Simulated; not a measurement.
## LiF (Fm-3m): V_F-H, q = +1

How does the lattice of LiF (Fm-3m) respond to V_F-H at charge +1, and which states lie at the filling edge? The model is a cell of 54 host atoms with 1 F taken out and 1 H put in.

Program: an electronic-structure code. Level of theory: plane-wave PAW DFT, PBEsol; relaxation and single points of a defect supercell at fixed charge in a uniform background. Results are calculated unless marked as measured.

## 1. The structure

The cell holds 54 atoms: 27 Li, 26 F and 1 H. Cell: a = 8.499 Å, b = 8.499 Å, c = 8.499 Å, α = 60.0°, β = 60.0°, γ = 60.0°. It derives from LiF (space group Fm-3m). Nearest the centre at fractional (0.500, 0.500, 0.500): H54 at 0.34 Å, Li28 at 2.00 Å, Li34 at 2.00 Å, Li32 at 2.00 Å, Li44 at 2.00 Å, Li46 at 2.00 Å, Li50 at 2.00 Å, F12 at 2.83 Å. The cell carries charge +1.

The host's dielectric constants go in as inputs: 2.09 for the electrons alone, 9.46 with the ions, from a response run on this crystal (DFPT, PBEsol) at that run's own cell.

The cell's shortest repeat is 8.5 Å.

The run is spin-polarised, with the moment locked to 1 μB.

## 2. Relaxing the atoms, PBEsol

Each atom starts 0.05 Å or so off its site in a random direction: a symmetric start keeps its symmetry, and would miss off-centre moves and Jahn–Teller distortions. Forces are taken at one point at (¼, ¼, ¼). The cell holds 1 electron fewer than the neutral one, with a uniform background that keeps it neutral on the whole. The electron count is odd, so at least one spin is unpaired; this run locks the moment at 1 μB.

File qp1_M1.relax/input.yaml:

```yaml
crystal:
  lattice:
    - [0.0, 6.00988155, 6.00988155]
    - [6.00988155, 0.0, 6.00988155]
    - [6.00988155, 6.00988155, 0.0]
  atoms:
    - { symbol: Li, position: [0.0, 0.0, 0.0] }
    - { symbol: F, position: [0.16666667, 0.16666667, 0.16666667] }
    - { symbol: Li, position: [0.0, 0.0, 0.33333333] }
    - { symbol: F, position: [0.16666667, 0.16666667, 0.5] }
    - { symbol: Li, position: [0.0, 0.0, 0.66666667] }
    - { symbol: F, position: [0.16666667, 0.16666667, 0.83333333] }
    - { symbol: Li, position: [0.0, 0.33333333, 0.0] }
    - { symbol: F, position: [0.16666667, 0.5, 0.16666667] }
    - { symbol: Li, position: [0.0, 0.33333333, 0.33333333] }
    - { symbol: F, position: [0.16666667, 0.5, 0.5] }
    - { symbol: Li, position: [0.0, 0.33333333, 0.66666667] }
    - { symbol: F, position: [0.16666667, 0.5, 0.83333333] }
    - { symbol: Li, position: [0.0, 0.66666667, 0.0] }
    - { symbol: F, position: [0.16666667, 0.83333333, 0.16666667] }
    - { symbol: Li, position: [0.0, 0.66666667, 0.33333333] }
    - { symbol: F, position: [0.16666667, 0.83333333, 0.5] }
    - { symbol: Li, position: [0.0, 0.66666667, 0.66666667] }
    - { symbol: F, position: [0.16666667, 0.83333333, 0.83333333] }
    - { symbol: Li, position: [0.33333333, 0.0, 0.0] }
    - { symbol: F, position: [0.5, 0.16666667, 0.16666667] }
    - { symbol: Li, position: [0.33333333, 0.0, 0.33333333] }
    - { symbol: F, position: [0.5, 0.16666667, 0.5] }
    - { symbol: Li, position: [0.33333333, 0.0, 0.66666667] }
    - { symbol: F, position: [0.5, 0.16666667, 0.83333333] }
    - { symbol: Li, position: [0.33333333, 0.33333333, 0.0] }
    - { symbol: F, position: [0.5, 0.5, 0.16666667] }
    - { symbol: Li, position: [0.33333333, 0.33333333, 0.33333333] }
    - { symbol: Li, position: [0.33333333, 0.33333333, 0.66666667] }
    - { symbol: F, position: [0.5, 0.5, 0.83333333] }
    - { symbol: Li, position: [0.33333333, 0.66666667, 0.0] }
    - { symbol: F, position: [0.5, 0.83333333, 0.16666667] }
    - { symbol: Li, position: [0.33333333, 0.66666667, 0.33333333] }
    - { symbol: F, position: [0.5, 0.83333333, 0.5] }
    - { symbol: Li, position: [0.33333333, 0.66666667, 0.66666667] }
    - { symbol: F, position: [0.5, 0.83333333, 0.83333333] }
    - { symbol: Li, position: [0.66666667, 0.0, 0.0] }
    - { symbol: F, position: [0.83333333, 0.16666667, 0.16666667] }
    - { symbol: Li, position: [0.66666667, 0.0, 0.33333333] }
    - { symbol: F, position: [0.83333333, 0.16666667, 0.5] }
    - { symbol: Li, position: [0.66666667, 0.0, 0.66666667] }
    - { symbol: F, position: [0.83333333, 0.16666667, 0.83333333] }
    - { symbol: Li, position: [0.66666667, 0.33333333, 0.0] }
    - { symbol: F, position: [0.83333333, 0.5, 0.16666667] }
    - { symbol: Li, position: [0.66666667, 0.33333333, 0.33333333] }
    - { symbol: F, position: [0.83333333, 0.5, 0.5] }
    - { symbol: Li, position: [0.66666667, 0.33333333, 0.66666667] }
    - { symbol: F, position: [0.83333333, 0.5, 0.83333333] }
    - { symbol: Li, position: [0.66666667, 0.66666667, 0.0] }
    - { symbol: F, position: [0.83333333, 0.83333333, 0.16666667] }
    - { symbol: Li, position: [0.66666667, 0.66666667, 0.33333333] }
    - { symbol: F, position: [0.83333333, 0.83333333, 0.5] }
    - { symbol: Li, position: [0.66666667, 0.66666667, 0.66666667] }
    - { symbol: F, position: [0.83333333, 0.83333333, 0.83333333] }
    - { symbol: H, position: [0.527894, 0.472106, 0.527894] }
  host:
    repeats: [3, 3, 3]
    atoms:
      - { symbol: Li, position: [0.0, 0.0, 0.0] }
      - { symbol: F, position: [0.5, 0.5, 0.5] }
total_charge: 1
basis:
  ecutwfc: 420
  xc_grid: 2
hamiltonian:
  xc: pbesol
  pseudopotentials: { kind: paw, paw: { folder: soft_1 }, xc_functional: pbe }
kpoints:
  mp_grid: { grid: [1, 1, 1], shift: [0.25, 0.25, 0.25] }
magnetization:
  spin_polarized: true
  initial_magnetization: 1
  spin_locking: { lock_magnetization: hard }
scf:
  occupations: { method: fixed }
  max_iter: 100
output:
  forces: true
  charged_corrections:
    epsilon: 2.09
    static_epsilon: 9.46
    defect_position: [0.5, 0.5, 0.5]
relax:
  f_tol: 0.02
  max_steps: 80
  random_displacement: { amplitude: 0.05, seed: 2557 }
checkpoint:
  write: "../qp1_M1.relax.run"
  compress: false
  write_wavefunctions: true
  write_every: 100000
```

Started as:

```console
$ dft run input.yaml --threads 4 --pin off --max-ram 7536MiB --backend cpu --events-out ev --progress --plain --runs-dir out
```

Numbers of over 12 decimals in the logs are rounded to 6 here.

Output:

```text
[... repeated set-up lines and file paths are left out, and long positions are rounded to six places ...]
Engine: dft, aarch64-unknown-linux-gnu
Pseudopotentials: kind: paw
Pseudopotential: Li, paw, valence charge 3, recommended cutoff 420 eV (normal), soft_1/Li.paw
Pseudopotential: F, paw, valence charge 7, recommended cutoff 420 eV (normal), soft_1/F.paw
Pseudopotential: H, paw, valence charge 1, recommended cutoff 420 eV (normal), soft_1/H.paw
Functional definition: PBEsol
  exchange = pbesol_x
  correlation = pbesol_c
Crystal: 54 atoms, lattice volume = 434.138 Å³
Basis set: ecut = 420 eV, 8441 PW (Γ), exchange–correlation on 120×120×120 points (8 copies of the dense FFT grid, shifted against one another)
Bands: 186, of which v1, the nominal top of the filled ones, is band 132 counted from 1 (131 counted from 0)
Symmetry: 1 space group operations
k-points: 1
Non-local potential: Li, projectors of the file, l = 0: 3, l = 1: 2, l = 2: 1
Non-local potential: F, projectors of the file, l = 0: 2, l = 1: 2, l = 2: 1
Non-local potential: H, projectors of the file, l = 0: 2, l = 1: 1
PAW form: soft (Blöchl's): semilocal exchange-correlation on the pseudo side does not see the compensation charge
PAW frozen core: F, regenerated for the run's functional, and the local potential with it (the file was generated under x = pbe(κ = 0.804, μ = 0.219515), c = pbe(β = 0.066725))
PAW one-centre angular grid: Li, 110 points (default); XC on 64 Gauss nodes
PAW one-centre angular grid: F, 110 points (default); XC on 64 Gauss nodes
PAW one-centre angular grid: H, 110 points (default); XC on 64 Gauss nodes
Initial density: superposition of atomic densities (chi_scale 0.1, normalization cell, long waves kept (reshape's long-wave potential 0.35 eV rms))
Starting moments: Σ|m| = 1 μB on 54 of 54 sites
Initial wavefunctions: pseudopotential atomic-orbital guess
Functional: x = pbesol(κ = 0.804, μ = 0.123457), c = pbesol(β = 0.046)
SCF iter   1: F=—  HF=-26389.525503 eV  |F-HF|=—  |Δ(HF+E_count)|=         —  Δρ=3.95e-2 (↑3.09e-2 ↓3.95e-2)  dr2=1.49e1  dr2_m=3.05e-1  M=1.000 μB ∫|m|=1.031 μB  β_m=0.30  ethr=3.10e-3  ⟨swp⟩=4.0  Hψ=1176  notcnv=0  defer=100
preconditioner: auto → Resta (q_TF=auto, 2.510 Å⁻¹)  ε∞=2.8  [insulator: Δε(μ)=0.047 eV  Ē_g=19.293 eV  n_scr=112 (ndim 8)  ℏωp=25.8 eV  f_vac=0.000  ε∞_Penn≈2.8]
spin=Collinear: Resta preconditioning applied to the charge; magnetization (m = ρ↑ − ρ↓) channel mixes plain (no charge-response kernel on spin).
SCF iter   2: F=—  HF=-26389.372469 eV  |F-HF|=—  |Δ(HF+E_count)|=   1.53e-1  Δρ=2.64e-2 (↑2.17e-2 ↓2.64e-2)  dr2=5.74e0  dr2_m=1.53e-1  M=1.000 μB ∫|m|=1.043 μB  β_m=0.44  ethr=3.10e-3  ⟨swp⟩=2.0  Hψ=397  notcnv=0  defer=100
SCF iter   3: F=—  HF=-26390.826682 eV  |F-HF|=—  |Δ(HF+E_count)|=    1.45e0  Δρ=1.84e-2 (↑1.32e-2 ↓1.84e-2)  dr2=2.41e0  dr2_m=2.04e-1  M=1.000 μB ∫|m|=1.068 μB  β_m=0.55  ethr=2.18e-3  ⟨swp⟩=2.0  Hψ=395  notcnv=0  defer=102
SCF iter   4: F=—  HF=-26391.103846 eV  |F-HF|=—  |Δ(HF+E_count)|=   2.77e-1  Δρ=8.51e-3 (↑7.02e-3 ↓8.51e-3)  dr2=5.84e-1  dr2_m=4.89e-2  M=1.000 μB ∫|m|=1.045 μB  β_m=0.76  ethr=9.17e-4  ⟨swp⟩=2.5  Hψ=365  notcnv=0  defer=104
SCF iter   5: F=—  HF=-26391.265056 eV  |F-HF|=—  |Δ(HF+E_count)|=   1.61e-1  Δρ=3.09e-3 (↑2.60e-3 ↓3.09e-3)  dr2=8.01e-2  dr2_m=2.04e-3  M=1.000 μB ∫|m|=1.043 μB  β_m=0.67  ethr=2.22e-4  ⟨swp⟩=3.0  Hψ=495  notcnv=0  defer=105
SCF iter   6: F=—  HF=-26391.253067 eV  |F-HF|=—  |Δ(HF+E_count)|=   1.20e-2  Δρ=9.82e-4 (↑8.17e-4 ↓9.82e-4)  dr2=7.54e-3  dr2_m=2.97e-4  M=1.000 μB ∫|m|=1.043 μB  β_m=0.70  ethr=3.05e-5  ⟨swp⟩=2.0  Hψ=595  notcnv=0  defer=105
SCF iter   7: F=—  HF=-26391.255312 eV  |F-HF|=—  |Δ(HF+E_count)|=   2.24e-3  Δρ=4.23e-4 (↑3.55e-4 ↓4.23e-4)  dr2=1.34e-3  dr2_m=4.54e-5  M=1.000 μB ∫|m|=1.043 μB  β_m=0.72  ethr=2.87e-6  ⟨swp⟩=2.0  Hψ=485  notcnv=0  defer=105
SCF iter   8: F=—  HF=-26391.255716 eV  |F-HF|=—  |Δ(HF+E_count)|=   4.05e-4  Δρ=1.45e-4 (↑8.63e-5 ↓1.45e-4)  dr2=1.37e-4  dr2_m=1.26e-5  M=1.000 μB ∫|m|=1.043 μB  β_m=0.64  ethr=5.09e-7  ⟨swp⟩=2.0  Hψ=469  notcnv=0  defer=105
SCF iter   9: F=—  HF=-26391.255724 eV  |F-HF|=—  |Δ(HF+E_count)|=   7.63e-6  Δρ=8.25e-5 (↑3.01e-5 ↓8.25e-5)  dr2=3.48e-5  dr2_m=6.30e-6  M=1.000 μB ∫|m|=1.043 μB  β_m=0.80  ethr=5.22e-8  ⟨swp⟩=2.0  Hψ=470  notcnv=0  defer=105
SCF iter  10: F=—  HF=-26391.255729 eV  |F-HF|=—  |Δ(HF+E_count)|=   5.31e-6  Δρ=3.54e-5 (↑2.78e-5 ↓3.54e-5)  dr2=9.70e-6  dr2_m=6.22e-7  M=1.000 μB ∫|m|=1.043 μB  β_m=0.75  ethr=3.80e-9  ⟨swp⟩=3.0  Hψ=817  notcnv=0
SCF iter  11: F=-26391.255727 eV  HF=-26391.255728 eV  |F-HF|=9.96e-7  |Δ(HF+E_count)|=   1.66e-6  Δρ=1.17e-5 (↑9.57e-6 ↓1.17e-5)  dr2=1.25e-6  dr2_m=3.26e-8  M=1.000 μB ∫|m|=1.043 μB  ethr=3.69e-9  ⟨swp⟩=3.0  Hψ=798  notcnv=0
SCF 1 converged in 11 iterations: F = -26391.255727 eV  dr2 = 1.25e-6
  greatest PAW one-centre occupation: 1.000 electrons in one spin orbital (limit 2), on the Li atom at site 26 (counted from 0), in its partial waves of l = 0
relax step   1: F+E_penalty+E_count = -26391.25572657 eV  Δ(F+E_penalty+E_count) = +0.000e0 eV  max|allowed force component| = 1.882e0 eV/Å  Δτ_max = 0.0000 Å  (11 SCF iters, dr2 threshold 1.00e-5 eV, accepted)
[... the SCF cycles and remarks between the steps are left out from here to the last step ...]
relax step   2: F+E_penalty+E_count = -26392.30074490 eV  Δ(F+E_penalty+E_count) = -1.045e0 eV  max|allowed force component| = 9.788e-1 eV/Å  Δτ_max = 0.1397 Å  (6 SCF iters, dr2 threshold 1.00e-4 eV, accepted)
relax step   3: F+E_penalty+E_count = -26392.73663816 eV  Δ(F+E_penalty+E_count) = -4.359e-1 eV  max|allowed force component| = 8.397e-2 eV/Å  Δτ_max = 0.2000 Å  (6 SCF iters, dr2 threshold 5.99e-5 eV, accepted)
relax step   4: F+E_penalty+E_count = -26392.74993632 eV  Δ(F+E_penalty+E_count) = -1.330e-2 eV  max|allowed force component| = 1.247e-2 eV/Å  Δτ_max = 0.0604 Å  (8 SCF iters, dr2 threshold 4.41e-7 eV, accepted)
iter 1 solved again at ethr=6.80e-12 eV; its pass at ethr=3.10e-3 eV (dr2=1.79e-8 eV) is discarded
SCF iter   1: F=—  HF=-26392.749936 eV  |F-HF|=—  |Δ(HF+E_count)|=         —  Δρ=1.18e-6 (↑1.16e-6 ↓1.18e-6)  dr2=1.76e-8  dr2_m=3.35e-10  M=1.000 μB ∫|m|=1.030 μB  β_m=0.30  ethr=6.80e-12  ⟨swp⟩=1.0  Hψ=912  notcnv=0  defer=96
SCF iter   2: F=-26392.749936 eV  HF=-26392.749936 eV  |F-HF|=4.44e-9  |Δ(HF+E_count)|=   1.68e-9  Δρ=6.42e-7 (↑6.32e-7 ↓6.42e-7)  dr2=7.14e-9  dr2_m=1.99e-10  M=1.000 μB ∫|m|=1.030 μB  ethr=6.69e-12  ⟨swp⟩=2.0  Hψ=643  notcnv=0
SCF 5 converged in 2 iterations: F = -26392.749936 eV  dr2 = 7.14e-9
relax step   5: F+E_penalty+E_count = -26392.74993632 eV  Δ(F+E_penalty+E_count) = -4.937e-9 eV  max|allowed force component| = 1.247e-2 eV/Å  Δτ_max = 0.0000 Å  (2 SCF iters, accepted)
NSCF: frozen V_eff on 1 k-points
the band table was solved once a step of the walk had ended and its energy, with any forces and stress, was formed, with the checks that follow a solve (1791 applications of the Hamiltonian). They found nothing against the state; [...]
SCF converged after 2 iterations
Magnetization: 1.0000 μB (132.0000 up, 131.0000 down)
Absolute magnetization: 1.0286 μB (∫|ρ↑−ρ↓|, with the PAW one-centre terms)
Spin contamination: 0.0013 ħ² per cell (⟨S²⟩ above its minimum at these occupations)
Per-site moments (μB) at R_I (Å): [(1.903796869736746e-5, 0.813913), (-1.2144176726444638e-5, 0.824506), (0.00025473, 0.824539), [... 51 left out ...]
Free energy (F): -26392.749936 eV
Harris-Foulkes:  -26392.749936 eV  (|F-HF|=4.44e-9)
Internal energy: -26392.749936 eV  (E = F + TS)
E sigma→0 (E₀):  -26392.749936 eV
Fermi energy:    0.869847 (↑ 0.864637, ↓ 0.869847) eV
--- Per-component energies (eV) ---
  E_band       = -3126.404154
  E_kinetic    = 5627.712141
  E_local      = -17437.384159  (includes V_loc(G=0)·N_el)
  E_nonlocal   = 1751.656017
  E_hartree    = 6083.795472
  E_xc         = -2241.928124
  E_vxc        = -2896.293654  (∫ρ·V_xc dr)
  E_paw        = -5765.653474  (= ΣΔE_a)
  E_vpaw       = -2339.714898  (= ΣTr[D̂ρ^β])
  E_aug_tail   = 0.025165  (compensation charges beyond the density's cutoff)
  E_ewald      = -14412.076483
  E_core_change = 1.103509  (= ΣΔE_core)
  E_smearing   = -0.000000  (= −TS)
  E_closure    = 0.000000  (closes the sum)
  E_deformation_potential = 15.646031  (in the stress; not in F)
  Σ components = -26392.749936   (vs F -26392.749936, Δ=0.00e0)
--- Forces (eV/Å), atoms counted from 1 ---
  atom   1  Li    -0.00237362    -0.00430056     0.00087043
  atom   2  F     -0.00060905     0.00205906     0.00188968
  [... 7 atoms left out ...]
  atom  10  F     -0.00282064     0.00769880     0.00805954
  [... 13 atoms left out ...]
  atom  24  F     -0.00064891    -0.00239847     0.00538227
  [... 3 atoms left out ...]
  atom  28  Li     0.00102285    -0.00024595    -0.00504462
  [... 2 atoms left out ...]
  atom  31  F      0.00088842     0.00525143    -0.00373865
  atom  32  Li     0.00366758    -0.00337389    -0.00333447
  [... 1 atom left out ...]
  atom  34  Li     0.00717756     0.00096286    -0.00027016
  [... 9 atoms left out ...]
  atom  44  Li    -0.00237596    -0.00036763     0.00118448
  [... 1 atom left out ...]
  atom  46  Li    -0.00019194     0.00463217     0.00153497
  [... 3 atoms left out ...]
  atom  50  Li     0.00002291     0.00409516     0.00235984
  [... 3 atoms left out ...]
  atom  54  H      0.00001954    -0.00437925    -0.00019619
  max |Σ_I F_I| component: 3.41e-5 eV/Å
--- Charged-cell corrections in eV (Makov–Payne, q = +1.000 e, ε = 9.460) ---
  F (periodic)     = -26392.749936  (uncorrected; the corrections below are reported, never added to it)
  E_corr1          = +0.290309  (monopole, q²α_M/2εL)
  F Makov-Payne    = -26392.459627  (F + E_corr1; no measured alignment; for a localised charge, not one spread in a band: unchecked)
  no potential alignment in this run, which stands beside a crystal: run the host's input off dft write-host-input, and read the two finished runs by dft place-levels (neither reads a slab, a wire or a sheet, whose cell leaves a vacuum)
--- Band table (eV) ---
  k-point 0 ↑: bands = ["-39.3452", "-39.3347", "-39.3331", "-39.3325", [... 178 left out ...] "18.3174", "18.3185", "18.3879", "18.3907"]
  k-point 0 ↓: bands = ["-39.3433", "-39.3330", "-39.3313", "-39.3308", [... 178 left out ...] "18.4082", "18.4092", "18.5307", "18.5334"]
--- Relaxed structure (5 steps of the walk, 5 accepted, 0 SCFs on fresh bases) ---
  F+E_penalty+E_count = -26392.74993632 eV   max|allowed force component| = 1.247e-2 eV/Å
  atoms:
    - { symbol: Li, position: [0.000528, -0.000275, 0.000707] }
    - { symbol: F, position: [0.166702, 0.166187, 0.166906] }
    [... 7 atoms left out ...]
    - { symbol: F, position: [0.173126, 0.499798, 0.500552] }
    [... 13 atoms left out ...]
    - { symbol: F, position: [0.500405, 0.172547, 0.827820] }
    [... 3 atoms left out ...]
    - { symbol: Li, position: [0.316882, 0.316396, 0.683923] }
    [... 2 atoms left out ...]
    - { symbol: F, position: [0.500475, 0.827164, 0.173161] }
    - { symbol: Li, position: [0.317149, 0.683176, 0.316956] }
    [... 1 atom left out ...]
    - { symbol: Li, position: [0.317023, 0.683346, 0.683930] }
    [... 9 atoms left out ...]
    - { symbol: Li, position: [0.683961, 0.316188, 0.317065] }
    [... 1 atom left out ...]
    - { symbol: Li, position: [0.683925, 0.316310, 0.684145] }
    [... 3 atoms left out ...]
    - { symbol: Li, position: [0.683845, 0.683503, 0.316900] }
    [... 3 atoms left out ...]
    - { symbol: H, position: [0.501204, 0.499169, 0.501085] }
```

Run time: 30 s. Hardware: 4 threads of Arm Neoverse V2, shared host; peak memory 1.2 GiB.

Relaxation path:

| step | energy less that of the first step (eV) | largest force component (eV/Å) |
| --- | --- | --- |
| 1 | 0.0000 | 1.8824 |
| 2 | -1.0450 | 0.9788 |
| 3 | -1.4809 | 0.0840 |
| 4 | -1.4942 | 0.0125 |
| 5 | -1.4942 | 0.0125 |

The atoms that moved most (Å, from the sites as typed, ahead of the random displacement, the mean shift of all atoms taken out):

| atom | dx | dy | dz | length |
| --- | --- | --- | --- | --- |
| H54 | -0.001 | -0.321 | 0.001 | 0.321 |
| Li46 | 0.001 | 0.209 | 0.000 | 0.209 |
| Li44 | -0.203 | 0.006 | -0.001 | 0.203 |
| Li50 | 0.000 | 0.005 | 0.203 | 0.203 |
| Li28 | 0.000 | 0.005 | -0.202 | 0.202 |
| Li34 | 0.202 | 0.006 | 0.001 | 0.202 |
| Li32 | -0.001 | -0.196 | 0.000 | 0.196 |
| F26 | 0.036 | 0.043 | 0.000 | 0.057 |

The largest force component ends at 0.0125 eV/Å, within the tolerance of 0.02 eV/Å. The energy fell by 1.49 eV, counted from the randomly displaced start.

Neighbours of the ideal centre at the end:

| atom | distance (Å) |
| --- | --- |
| H54 | 0.014 |
| Li32 | 2.199 |
| Li28 | 2.204 |
| Li44 | 2.204 |
| Li34 | 2.207 |
| Li50 | 2.208 |
| Li46 | 2.212 |
| F26 | 2.775 |
| F10 | 2.777 |
| F31 | 2.779 |
| F16 | 2.779 |
| F22 | 2.780 |
| F43 | 2.782 |
| F12 | 2.783 |
| F24 | 2.785 |
| F33 | 2.785 |

Neighbours of the added atoms: H54: Li46 2.20, Li50 2.21, Li44 2.21 Å.

[end of part 1 of 2]

[Logs are printed without paths, hosts, clocks, repeated set-up lines and the standing remarks that a program may print on its own settings, such as how far it seeks lower states.]

[Hosts, paths, dates, database ids (printed as entryN), source tags and the programs' standing remarks are cut or masked in the printed files.]

[A defect's name tells the site on which it was built; relaxed atoms can leave that site.]

[For some hosts the program warned that the k-mesh of the response run may be too coarse for force constants and the static dielectric constant; such warnings are not shown here.]
